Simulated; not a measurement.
# V_O in HfO2 (P2_1/c), charge +1

Aim: the structure, spin and electronic states of V_O in HfO2 (P2_1/c) with charge +1. The model is a cell of 192 host atoms with 1 O taken out.

Program: an electronic-structure code. Level of theory: plane-wave PAW DFT, PBEsol; relaxation and single points of a defect supercell at fixed charge in a uniform background. Results are calculated unless marked as measured.

Most raw output is cut from this account.

## 1. The starting structure

The cell holds 191 atoms: 64 Hf and 127 O. Cell: a = 14.777 Å, b = 13.384 Å, c = 14.530 Å, α = 63.8°, β = 65.4°, γ = 61.9°. It derives from HfO2 (space group P2_1/c). Nearest the centre at fractional (0.517, 0.563, 0.402): Hf149 at 2.04 Å, Hf80 at 2.05 Å, Hf99 at 2.13 Å, O105 at 2.53 Å, O48 at 2.57 Å, O22 at 2.79 Å, O164 at 2.79 Å, O184 at 2.81 Å. The cell carries charge +1.

Known beforehand: the electronic dielectric constant, principal values (4.69, 5.07, 5.10), and the static one, principal values (14.94, 18.84, 20.97), computed on the host (DFPT, PBEsol).

The cell's shortest repeat is 13.4 Å.

The run is spin-polarised, with the moment locked to 1 μB.

## 2. Geometry, PBEsol

Each atom starts 0.04 Å or so off its site in a random direction. Forces are taken at the zone centre alone. The cell holds 1 electron fewer than the neutral one, with a uniform background that keeps it neutral on the whole. The electron count is odd, so at least one spin is unpaired; this run locks the moment at 1 μB.

Contents of qp1_M1.relax/input.yaml:

```yaml
crystal:
  lattice:
    - [-0.8781789, 5.17752983, 5.19733742]
    - [4.21788399, 0.0, 5.19568746]
    - [5.0960629, 5.17752983, -0.00164996]
  atoms:
    - { symbol: Hf, position: [0.444027, 0.26416, 0.012995] }
    - { symbol: Hf, position: [0.944027, 0.76416, 0.512995] }
    - { symbol: Hf, position: [0.012995, 0.778818, 0.944027] }
    - { symbol: Hf, position: [0.512995, 0.278818, 0.444027] }
    - { symbol: Hf, position: [0.055973, 0.23584, 0.487005] }
    - { symbol: Hf, position: [0.555973, 0.73584, 0.987005] }
    - { symbol: Hf, position: [0.487005, 0.721182, 0.555973] }
    - { symbol: Hf, position: [0.987005, 0.221182, 0.055973] }
    - { symbol: O, position: [0.137343, 0.842678, 0.604453] }
    - { symbol: O, position: [0.637343, 0.342678, 0.104453] }
    - { symbol: O, position: [0.104453, 0.415525, 0.137343] }
    - { symbol: O, position: [0.604453, 0.915525, 0.637343] }
    - { symbol: O, position: [0.362657, 0.657322, 0.895547] }
    - { symbol: O, position: [0.862657, 0.157322, 0.395547] }
    - { symbol: O, position: [0.395547, 0.084475, 0.362657] }
    - { symbol: O, position: [0.895547, 0.584475, 0.862657] }
    - { symbol: O, position: [0.303477, 0.037306, 0.033989] }
    - { symbol: O, position: [0.803477, 0.537306, 0.533989] }
    - { symbol: O, position: [0.033989, 0.125228, 0.803477] }
    - { symbol: O, position: [0.533989, 0.625228, 0.303477] }
    - { symbol: O, position: [0.196523, 0.462694, 0.466011] }
    - { symbol: O, position: [0.696523, 0.962694, 0.966011] }
    - { symbol: O, position: [0.466011, 0.374772, 0.696523] }
    - { symbol: O, position: [0.966011, 0.874772, 0.196523] }
  supercell: [2, 2, 2]
  defects: [{ vacancy: 162 }]
total_charge: 1
basis:
  ecutwfc: 420
  xc_grid: 2
hamiltonian:
  xc: pbesol
  pseudopotentials: { kind: paw, paw: { folder: soft_1 }, xc_functional: pbe }
kpoints:
  mp_grid: { grid: [1, 1, 1] }
magnetization:
  spin_polarized: true
  initial_magnetization: 1
  spin_locking: { lock_magnetization: hard }
scf:
  occupations: { method: fixed }
  max_iter: 80
output:
  forces: true
  charged_corrections:
    epsilon: [[5.04, 0.0, 0.14], [0.0, 5.07, 0.0], [0.14, 0.0, 4.75]]
    static_epsilon: [[20.65, 0.0, 1.35], [0.0, 18.84, 0.0], [1.35, 0.0, 15.26]]
    defect_position: [0.516995, 0.562614, 0.401739]
relax:
  f_tol: 0.02
  max_steps: 60
  random_displacement: { amplitude: 0.04, seed: 4714 }
checkpoint:
  write: "../qp1_M1.relax.run"
  compress: false
  write_wavefunctions: true
  write_every: 100000
```

Run with:

```sh
dft run input.yaml --threads 32 --pin off --max-ram 84787MiB --backend cuda --events-out ev --progress --plain --runs-dir out --max-vram 78GiB
```

Elapsed: 14 s, on 1 × NVIDIA GB200 with 32 threads of Arm Neoverse V2, shared host; peak memory 5.3 GiB; 51 s of CPU time.

Relaxation path:

```csv
step,energy less that of the first step (eV),largest force component (eV/Å)
1,0.0000,2.0334
2,-2.4392,1.4575
3,-3.4365,0.0787
4,-3.4464,0.0256
5,-3.4468,0.0163
```

The atoms that moved most (Å, from the sites as typed, ahead of the random displacement, the mean shift of all atoms taken out):

```csv
atom,dx,dy,dz,length
O105,0.161,0.002,0.048,0.168
O164,0.044,0.082,-0.099,0.136
O184,-0.037,-0.097,0.027,0.107
O66,0.017,0.075,-0.064,0.100
Hf80,0.091,0.039,0.012,0.099
Hf149,-0.054,-0.073,0.033,0.096
Hf99,-0.016,0.047,-0.063,0.080
O48,-0.017,-0.025,0.063,0.069
```

The largest force component ends at 0.0163 eV/Å, within the tolerance of 0.02 eV/Å. The energy fell by 3.45 eV, counted from the randomly displaced start.

Neighbours of the ideal centre at the end:

```csv
atom,distance (Å)
Hf149,2.134
Hf80,2.149
Hf99,2.210
O105,2.363
O48,2.505
O164,2.660
O66,2.724
O184,2.728
O22,2.739
```

## 3. Single point

Contents of qp1_M1.gamma/input.yaml:

```yaml
crystal:
  checkpoint: "../qp1_M1.relax.run"
  host: checkpoint
total_charge: 1
basis:
  ecutwfc: 420
  xc_grid: 2
hamiltonian:
  xc: pbesol
  pseudopotentials: { kind: paw, paw: { folder: soft_1 }, xc_functional: pbe }
kpoints:
  mp_grid: { grid: [1, 1, 1] }
magnetization:
  spin_polarized: true
  initial_magnetization: 1
  spin_locking: { lock_magnetization: hard }
scf:
  occupations: { method: fixed }
  max_iter: 80
output:
  forces: true
  charged_corrections:
    epsilon: [[5.04, 0.0, 0.14], [0.0, 5.07, 0.0], [0.14, 0.0, 4.75]]
    static_epsilon: [[20.65, 0.0, 1.35], [0.0, 18.84, 0.0], [1.35, 0.0, 15.26]]
    defect_position: [0.516995, 0.562614, 0.401739]
  eigenvalues: true
checkpoint:
  read: "../qp1_M1.relax.run"
  write: "../qp1_M1.gamma.run"
  compress: false
  write_wavefunctions: false
  write_every: 100000
```

It took 3.3 s on 1 × NVIDIA GB200 with 32 threads; peak memory 2.8 GiB; 9.5 s of CPU time.

The largest moments in the atoms' spheres: Hf80 0.05, Hf99 0.04, Hf149 0.03, O105 0.02, O164 0.01, O155 0.01 μB.

## 4. Single point on the relaxed structure

The energy is taken again at one point at (¼, ¼, ¼), on the same structure. This run also reports how far each state near the gap is spread, and the spin density at the nuclei.

The sampling is now one point at (¼, ¼, ¼).

qp1_M1.quarter/input.yaml, as its differences from qp1_M1.gamma/input.yaml of step 3:

```diff
@@ -11,3 +11,3 @@
 kpoints:
-  mp_grid: { grid: [1, 1, 1] }
+  mp_grid: { grid: [1, 1, 1], shift: [0.25, 0.25, 0.25] }
 magnetization:
@@ -26,5 +26,7 @@
   eigenvalues: true
+  eigenstates: { localisation: true }
+  efg: {}
 checkpoint:
   read: "../qp1_M1.relax.run"
-  write: "../qp1_M1.gamma.run"
+  write: "../qp1_M1.quarter.run"
   compress: false
```

The job ended after 17 s (1 × NVIDIA GB200 with 32 threads; peak memory 3.5 GiB; 4.7 min of CPU time).

Under PBEsol at one point at (¼, ¼, ¼) the largest force component on this structure is 0.01 eV/Å.

From eigenstates.tsv, first k-point; energies on the run's zero. The participation number counts the atoms that a state is spread over, of 191; bands count from 0.

```csv
spin,band,energy (eV),occupation,participation,largest share on,share
down,1206,12.649,1.00,120.6,O120,0.02
down,1207,12.682,1.00,74.2,O47,0.03
down,1208,12.720,1.00,48.0,O113,0.05
down,1209,12.758,1.00,54.9,O23,0.03
down,1210,12.854,1.00,52.8,O43,0.04
down,1211,12.924,1.00,61.3,O120,0.02
down,1212,16.480,0.00,9.6,Hf80,0.20
down,1213,17.007,0.00,145.3,Hf80,0.01
down,1214,17.163,0.00,130.5,Hf149,0.02
down,1215,17.203,0.00,133.6,Hf80,0.02
down,1216,17.265,0.00,110.7,Hf149,0.04
up,1207,12.681,1.00,74.2,O47,0.03
up,1208,12.718,1.00,47.5,O113,0.05
up,1209,12.758,1.00,54.0,O23,0.03
up,1210,12.852,1.00,51.9,O43,0.04
up,1211,12.924,1.00,60.5,O120,0.02
up,1212,15.362,1.00,8.9,Hf80,0.21
up,1213,16.999,0.00,142.1,Hf80,0.02
up,1214,17.142,0.00,86.1,Hf149,0.06
up,1215,17.189,0.00,118.4,Hf80,0.03
up,1216,17.233,0.00,68.8,Hf149,0.08
up,1217,17.281,0.00,89.4,Hf80,0.04
```

Under PBEsol at one point at (¼, ¼, ¼), the highest filled state is spin up, spread over 9 of 191 atoms, and the lowest empty one, 1.12 eV above it, is spin down, spread over 10 of 191 atoms.

The largest moments in the atoms' spheres: Hf80 0.05, Hf99 0.04, Hf149 0.03, O105 0.02, O164 0.01, O155 0.01 μB.

Isotropic hyperfine couplings from the contact spin densities (Fermi contact term with core polarisation, no dipolar part), the largest:

```csv
atom,isotope,distance from the centre (Å),contact spin density (e/Å³),A (MHz)
Hf80,177Hf,2.15,5.09,136.9
Hf149,177Hf,2.13,4.08,109.8
Hf99,177Hf,2.21,2.31,62.0
O155,17O,4.21,0.166,-14.9
Hf26,177Hf,4.52,0.458,12.3
Hf2,177Hf,4.23,0.440,11.8
O105,17O,2.36,0.112,-10.1
O164,17O,2.66,0.0869,-7.8
O22,17O,2.74,0.0840,-7.5
O131,17O,4.17,0.0695,-6.2
```

From the caveats of place-levels on the PBEsol run of this state at one point at (¼, ¼, ¼), each cut to its opening words:

- charge +1 (1 μB): how wide its charge is, is not read beside other atoms or cores, and a band state would take no correction
- charge +1 (1 μB): flagged: stability check not made

## 5. Outcome

```yaml
charge: +1
total_moment: 1.00 μB, locked in the input
energy_gained_in_the_first_finished_relaxation_of_this_state_as_set_up: 3.45 eV, from the randomly displaced start
largest_displacement_from_the_ideal_sites: 0.17 Å
atoms_nearest_to_the_centre: Hf 2.13, Hf 2.15, Hf 2.21, O 2.36, O 2.50, O 2.66 Å
correction_by_place_levels_image_charge_and_alignment_pbesol: 0.04 eV
largest_moment_in_an_atom_s_sphere: 0.05 μB on Hf80, 2.1 Å from the centre
highest_filled_state_at_the_first_k_point: spin up, spread over 9 of 191 atoms
lowest_empty_state_at_the_first_k_point: 1.12 eV above it, spin down, spread over 10 of 191 atoms
largest_moment_in_an_atom_s_sphere: 0.05 μB on Hf80, 2.1 Å from the centre
largest_contact_hyperfine_coupling: 137 MHz (177Hf, Hf80)
```

At charge +1 the cell relaxes by 3.45 eV from its start (a figure that depends in part on that start) in its first finished relaxation; after the last one (PBEsol) atoms stand up to 0.17 Å from the ideal sites; at the first k-point the highest filled state is spread over 9 of 191 atoms and the lowest empty one lies 1.12 eV above it. place-levels (PBEsol) holds charge +1 at 1 μB, and puts (+1/0) at 3.00 eV above the valence top, with a gap of 3.97 eV. The energy fell by 3.447 eV from the randomly displaced start; against the sites as typed, O105 ends farthest off, by 0.17 Å, once the mean shift is taken out. Keep in mind: one k-point off the zone centre stands for the whole zone; PBEsol makes the gap too small and tends to spread out bound carriers; spin–orbit coupling, which can matter with heavy atoms, is left out.

[Logs are printed without paths, hosts, clocks, repeated set-up lines and the standing remarks that a program may print on its own settings, such as how far it seeks lower states.]

[Hosts, paths, dates, database ids (printed as entryN), source tags and the programs' standing remarks are cut or masked in the printed files.]

[A defect's name tells the site on which it was built; relaxed atoms can leave that site.]

[For some hosts the program warned that the k-mesh of the response run may be too coarse for force constants and the static dielectric constant; such warnings are not shown here.]
